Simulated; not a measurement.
# What other settings do to the phonons of ZnSe (Stilleite, F-43m)

Which inputs matter for the phonons of ZnSe (Stilleite, F-43m), and which break the run?

Main program and level: unnamed code; DFT LDA, scalar-relativistic, plane waves, norm-conserving pseudopotentials.

Most raw output is cut from this account.

**1. Starting point**

Symmetry: F-43m, No. 216, cubic system. Conventional cell: a = 5.567 Å, b = 5.567 Å, c = 5.567 Å, α = 90.00°, β = 90.00°, γ = 90.00°. Nearest to Zn lie 4 Se at 2.41 Å. Se has 4 Zn at 2.41 Å nearest. Farther neighbours and most contacts between anions are not listed.

**2. Modes at Γ**

The cell comes from relaxations at this level that are not shown. The zone centre comes first: it holds the modes that light can see, as far as symmetry allows. The response to a homogeneous field gives the Born charges and the dielectric tensor, and its change with displacement the Raman tensors.

input.yaml reads:

```yaml
crystal:
  lattice:
    - [0.0, 2.7833494746, 2.7833494746]
    - [2.7833494746, 0.0, 2.7833494746]
    - [2.7833494746, 2.7833494746, 0.0]
  atoms:
    - { symbol: Zn, position: [0.0, 0.0, 0.0] }
    - { symbol: Se, position: [0.25, 0.25, 0.25] }
kpoints:
  mp_grid: { grid: [8, 8, 8] }
hamiltonian:
  xc: lda
  pseudopotentials: { kind: nc }
scf:
  occupations: { method: fixed }
output:
  eigenvalues: true
phonons:
  method: dfpt
  dielectric: true
  rigid_motions: translations
  raman: true
```

Run with:

```bash
dft run input.yaml --threads 4 --pin off --max-ram 7168MiB --backend cpu --events-out ev --progress --plain --runs-dir out
```

Wall time 9.8 min (4 threads of Arm Neoverse N1, shared host); peak memory 1.7 GiB; 35 min of CPU time.

Numbers from this step:

| Property | Result |
| --- | --- |
| gap on the k-mesh | 1.249 eV |
| volume per atom | 21.56 Å³ |
| sum-rule residual before enforcement | 4.06e-4 eV/Å² |
| miss of the charge sum rule | 1.94e-4 e |
| estimated error of the dielectric tensor | 0.02016 |
| estimated error of the Born charges | 0.02067 e |
| point group | -43m |
| highest optical mode at the zone centre (no LO-TO term) | 218.6 cm⁻¹ |
| lowest optical zone-centre mode | 218.6 cm⁻¹ |
| mean high-frequency dielectric constant | 7.523 |
| largest Born charge (third of the trace) | 1.968 e |
| mean static dielectric constant | 10.11 |
| top of the zone-centre spectrum with the field | 253.4 cm⁻¹ |

Without the LO-TO term. Patterns of degenerate modes are one choice out of their space. Modes at Γ, with each element's share of the kinetic energy:

| mode | frequency (cm⁻¹) | symmetry | Zn % | Se % |
| --- | --- | --- | --- | --- |
| 1 | 0.0 | acoustic | 45 | 55 |
| 2 | 0.0 | acoustic | 45 | 55 |
| 3 | 0.0 | acoustic | 45 | 55 |
| 4 | 218.6 | T2 | 55 | 45 |
| 5 | 218.6 | T2 | 55 | 45 |
| 6 | 218.6 | T2 | 55 | 45 |

Displacements in mode 5 (218.6 cm⁻¹), the largest set to 1:
```
Zn1  0.00  1.00 -0.25
Se2  0.00 -0.83  0.21
```

Before it was imposed, the acoustic sum rule was missed by 4.1e-4 eV/Å² and the charge sum rule by 1.9e-4 e. Small misses are needed for a sound result but don't prove that mesh and cutoff are converged. The lowest optical mode is real, 219 cm⁻¹.

The log warns of the k mesh: “the force constants stand on the 8×8×8 k-mesh, whose period is 10.64 times the interband length at k = (0.0000, 0.0000, 0.0000), direct gap 1.249 eV, under 14: take them and everything formed from them as unconverged”.

**3. Phonons on a q mesh**

Stability and thermal properties need the whole zone. Linear response on a 4×4×4 q mesh gives force constants as far as a supercell of that size would, and the tensors from the zone-centre run are typed in so that the long-range dipole term is interpolated apart.

input.yaml, the sections that differ from step 2:

```yaml
phonons:
  method: dfpt
  qmesh: [4, 4, 4]
  temperatures: { t_max: 1000, t_step: 50 }
  qpath:
    path:
      - [[0.0, 0.0, 0.0], [-0.5, -0.5, 0.0], [-0.375, -0.375, 0.25]]
      - [[-0.375, 0.0, 0.375], [0.0, 0.0, 0.0], [0.0, 0.0, 0.5], [-0.5, -0.25, 0.25], [-0.5, -0.5, 0.0]]
    npoints: 10
  non_analytic_term:
    high_frequency_dielectric_tensor: [[7.5233, 0.0, 0.0], [0.0, 7.5233, 0.0], [0.0, 0.0, 7.5233]]
    born_effective_charges:
      - { species: Zn, tensor: [[1.9677, 0.0, 0.0], [0.0, 1.9677, 0.0], [0.0, 0.0, 1.9677]] }
      - { species: Se, tensor: [[-1.9677, 0.0, 0.0], [0.0, -1.9677, 0.0], [0.0, 0.0, -1.9677]] }
    source: "zone-centre run at this cell"
# crystal, kpoints, hamiltonian, scf, output: as in step 2
```

Elapsed: 11 min, on 4 threads; peak memory 3.6 GiB.

Numbers from this step:

- sum-rule residual before enforcement: 3.61e-4 eV/Å²
- lowest frequency on the path: 0 cm⁻¹
- highest frequency on the path or at a solved wavevector: 253.4 cm⁻¹
- mean frequency: 160.2 cm⁻¹
- Debye temperature (second moment): 325 K
- logarithmic mean frequency: 140.4 cm⁻¹
- lowest mode on the q mesh (acoustic modes at Γ apart): 43.97 cm⁻¹
- zero-point energy per atom: 29.79 meV
- heat capacity at 300 K: 23.55 J/(mol atoms K)
- vibrational entropy at 300 K: 35.53 J/(mol atoms K)

Frequencies (cm⁻¹) solved at each irreducible wavevector; negative means imaginary. Frequencies by wavevector, by row:

| q in reciprocal lattice units | star | mode 1 | mode 2 | mode 3 | mode 4 | mode 5 | mode 6 |
| --- | --- | --- | --- | --- | --- | --- | --- |
| 0 0 0 | 1 | 0 | 0 | 0 | 218.6 | 218.6 | 218.6 |
| 0 0 0.25 | 8 | 44 | 44 | 115.7 | 219 | 219 | 242.7 |
| 0 0 -0.5 | 4 | 54 | 54 | 175.1 | 220.7 | 220.7 | 221.1 |
| 0 0.25 0.25 | 6 | 61.1 | 61.1 | 118.5 | 219.5 | 219.5 | 243.7 |
| 0 0.25 -0.5 | 24 | 67.2 | 88.3 | 163 | 213.3 | 221.2 | 232.5 |
| 0 0.25 -0.25 | 12 | 61.7 | 88.8 | 146.6 | 215.2 | 219.1 | 236.3 |
| 0 -0.5 -0.5 | 3 | 70.1 | 70.1 | 199.9 | 205.4 | 223.7 | 223.7 |
| 0.25 -0.5 -0.25 | 6 | 84.3 | 94.8 | 185.6 | 186 | 225.2 | 234.8 |

Symmetry leaves 8 wavevectors to solve. The lowest mode among them, the acoustic zeros apart, lies at q = (0, 0, 0.25) and is real, 44.0 cm⁻¹.

**4. Test: finite displacements in the unit cell alone**

The change under test: finite displacements in the unit cell alone. Against the base run the input also has no typed dielectric and Born tensors and a cap on SCF iterations.

input.yaml, the sections that differ from step 3:

```yaml
scf:
  occupations: { method: fixed }
  max_iter: 80
phonons:
  method: fd
# crystal, kpoints, hamiltonian, output: as in step 3
```

The job ended after 0.03 s (4 threads; peak memory 0.15 GiB).

The program refused the input before any cycle.

The program's message: “Error: invalid value for `phonons.supercell`: required by the finite-displacement method on a deck with neither qmesh nor qpoints — the diagonal repeat sets the real-space truncation of the force cons …”

The fault put into the input: finite displacements without a supercell.

**5. Test: shifted k mesh**

The change under test: shifted k mesh. A shifted mesh samples other points and can lower the symmetry. Against the base run the input also has a 2×2×2 q mesh and its own field response in place of the typed tensors.

input.yaml, the sections that differ from step 4:

```yaml
kpoints:
  mp_grid: { grid: [8, 8, 8], shift: [0.5, 0.5, 0.5] }
scf:
  occupations: { method: fixed }
phonons:
  method: dfpt
  dielectric: true
  rigid_motions: translations
  qmesh: [2, 2, 2]
  temperatures: { t_max: 1000, t_step: 50 }
  qpath:
    path:
      - [[0.0, 0.0, 0.0], [-0.5, -0.5, 0.0], [-0.375, -0.375, 0.25]]
      - [[-0.375, 0.0, 0.375], [0.0, 0.0, 0.0], [0.0, 0.0, 0.5], [-0.5, -0.25, 0.25], [-0.5, -0.5, 0.0]]
    npoints: 10
# crystal, hamiltonian, output: as in step 4
```

Run time: 9.5 min. Hardware: 4 threads; peak memory 2.1 GiB.

Numbers from this step:

| Quantity | Value |
| --- | --- |
| gap on the k-mesh | 1.729 eV |
| sum-rule residual before enforcement | 3.21e-4 eV/Å² |
| miss of the charge sum rule | 0.001826 e |
| estimated error of the dielectric tensor | 0.02116 |
| estimated error of the Born charges | 0.02190 e |
| mean frequency | 159.8 cm⁻¹ |
| logarithmic mean frequency | 138.8 cm⁻¹ |
| largest Born charge (third of the trace) | 1.967 e |
| mean static dielectric constant | 10.10 |
| lowest mode on the q mesh (acoustic modes at Γ apart) | 54.02 cm⁻¹ |
| zero-point energy per atom | 29.71 meV |
| vibrational entropy at 300 K | 35.81 J/(mol atoms K) |

Frequencies (cm⁻¹) solved at each irreducible wavevector; negative means imaginary. Frequencies by wavevector, by row:

| q in reciprocal lattice units | star | mode 1 | mode 2 | mode 3 | mode 4 | mode 5 | mode 6 |
| --- | --- | --- | --- | --- | --- | --- | --- |
| 0 0 0 | 1 | 0 | 0 | 0 | 218.6 | 218.6 | 218.6 |
| 0 0 -0.5 | 3 | 54 | 54 | 175 | 220.8 | 220.8 | 221 |
| 0 -0.5 -0.5 | 3 | 70.2 | 70.2 | 199.9 | 205.4 | 223.7 | 223.7 |
| -0.5 -0.5 -0.5 | 1 | 54 | 54 | 175 | 220.8 | 220.8 | 221 |

Without the LO-TO term. Patterns of degenerate modes are one choice out of their space. The modes at Γ (shares of kinetic energy by element, %):

(Unchanged from step 2.)

With shifted k mesh the modes at Γ move by less than 0.1 cm⁻¹.

**6. Test: a typed displacement of 0.01 Å**

The change under test: a typed displacement of 0.01 Å. A short step drowns in force noise and a long one picks up anharmonic terms. Against the base run the input also has finite displacements, to which this key belongs, in place of linear response, in a 2×2×2 supercell and no typed dielectric and Born tensors.

input.yaml, the sections that differ from step 5:

```yaml
kpoints:
  mp_grid: { grid: [8, 8, 8] }
phonons:
  method: fd
  supercell: [2, 2, 2]
  temperatures: { t_max: 1000, t_step: 50 }
  qpath:
    path:
      - [[0.0, 0.0, 0.0], [-0.5, -0.5, 0.0], [-0.375, -0.375, 0.25]]
      - [[-0.375, 0.0, 0.375], [0.0, 0.0, 0.0], [0.0, 0.0, 0.5], [-0.5, -0.25, 0.25], [-0.5, -0.5, 0.0]]
    npoints: 10
  amplitude: 0.01
# crystal, hamiltonian, scf, output: as in step 5
```

Elapsed: 8.4 min, on 4 threads; peak memory 6.2 GiB.

This step gave:

```yaml
gap_on_the_k_mesh: 1.249 eV
atoms_in_the_supercell: 16
sum_rule_residual_before_enforcement: 3.15e-4 eV/Å²
miss_of_the_charge_sum_rule: 0.001572 e
estimated_error_of_the_dielectric_tensor: 0.01978
estimated_error_of_the_born_charges: 0.02170 e
mean_frequency: 159.7 cm⁻¹
logarithmic_mean_frequency: 138.7 cm⁻¹
vibrational_entropy_at_300_k: 35.82 J/(mol atoms K)
```

Without the LO-TO term. Patterns of degenerate modes are one choice out of their space. Modes at Γ, with each element's share of the kinetic energy:

(Unchanged from step 2.)

With finite displacements and a typed displacement of 0.01 Å in place of linear response, the modes at Γ move by less than 0.1 cm⁻¹.

**7. Test: symmetry off**

The change under test: symmetry off. The result should not change, only the cost. Against the base run the input also has no typed dielectric and Born tensors and no q mesh.

input.yaml, the sections that differ from step 6:

```yaml
crystal:
  lattice:
    - [0.0, 2.7833494746, 2.7833494746]
    - [2.7833494746, 0.0, 2.7833494746]
    - [2.7833494746, 2.7833494746, 0.0]
  atoms:
    - { symbol: Zn, position: [0.0, 0.0, 0.0] }
    - { symbol: Se, position: [0.25, 0.25, 0.25] }
  symmetry: { detect: false }
phonons:
  method: dfpt
# kpoints, hamiltonian, scf, output: as in step 6
```

Wall time 5.3 min (4 threads); peak memory 2.4 GiB.

This step gave:

```
sum-rule residual before enforcement : 3.80e-4 eV/Å²
```

Without the LO-TO term. Patterns of degenerate modes are one choice out of their space. Modes at Γ, with each element's share of the kinetic energy:

(Unchanged from step 2.)

With symmetry off the modes at Γ move by less than 0.1 cm⁻¹.

**8. Outcome**

```json
{"highest optical mode at the zone centre (no LO-TO term), base": "219 cm⁻¹", "lowest optical zone-centre mode, base": "219 cm⁻¹", "highest optical mode at the zone centre (no LO-TO term), shifted k mesh": "219 cm⁻¹", "lowest optical zone-centre mode, shifted k mesh": "219 cm⁻¹", "highest optical mode at the zone centre (no LO-TO term), a typed displacement of 0.01 Å": "219 cm⁻¹", "lowest optical zone-centre mode, a typed displacement of 0.01 Å": "219 cm⁻¹", "highest optical mode at the zone centre (no LO-TO term), symmetry off": "219 cm⁻¹", "lowest optical zone-centre mode, symmetry off": "219 cm⁻¹"}
```

With finite displacements in the unit cell alone the run was refused at the start: finite displacements without a supercell. With shifted k mesh the modes at Γ move by less than 0.1 cm⁻¹. With finite displacements and a typed displacement of 0.01 Å in place of linear response, the modes at Γ move by less than 0.1 cm⁻¹. With symmetry off the modes at Γ move by less than 0.1 cm⁻¹. With the field response the log warns that the k mesh is coarse for the force constants too, so the frequencies may not be converged. The program warns that the interpolation holds no quadrupole term, so branches close to Γ can be off in this crystal. These are harmonic frequencies at zero temperature: anharmonic shifts, linewidths and thermal expansion are left out.

[Logs are printed without paths, hosts, clocks, repeated set-up lines and the standing remarks that a program may print on its own settings, such as how far it seeks lower states.]

[Hosts, paths, dates, database ids (printed as entryN), source tags and the programs' standing remarks are cut or masked in the printed files.]
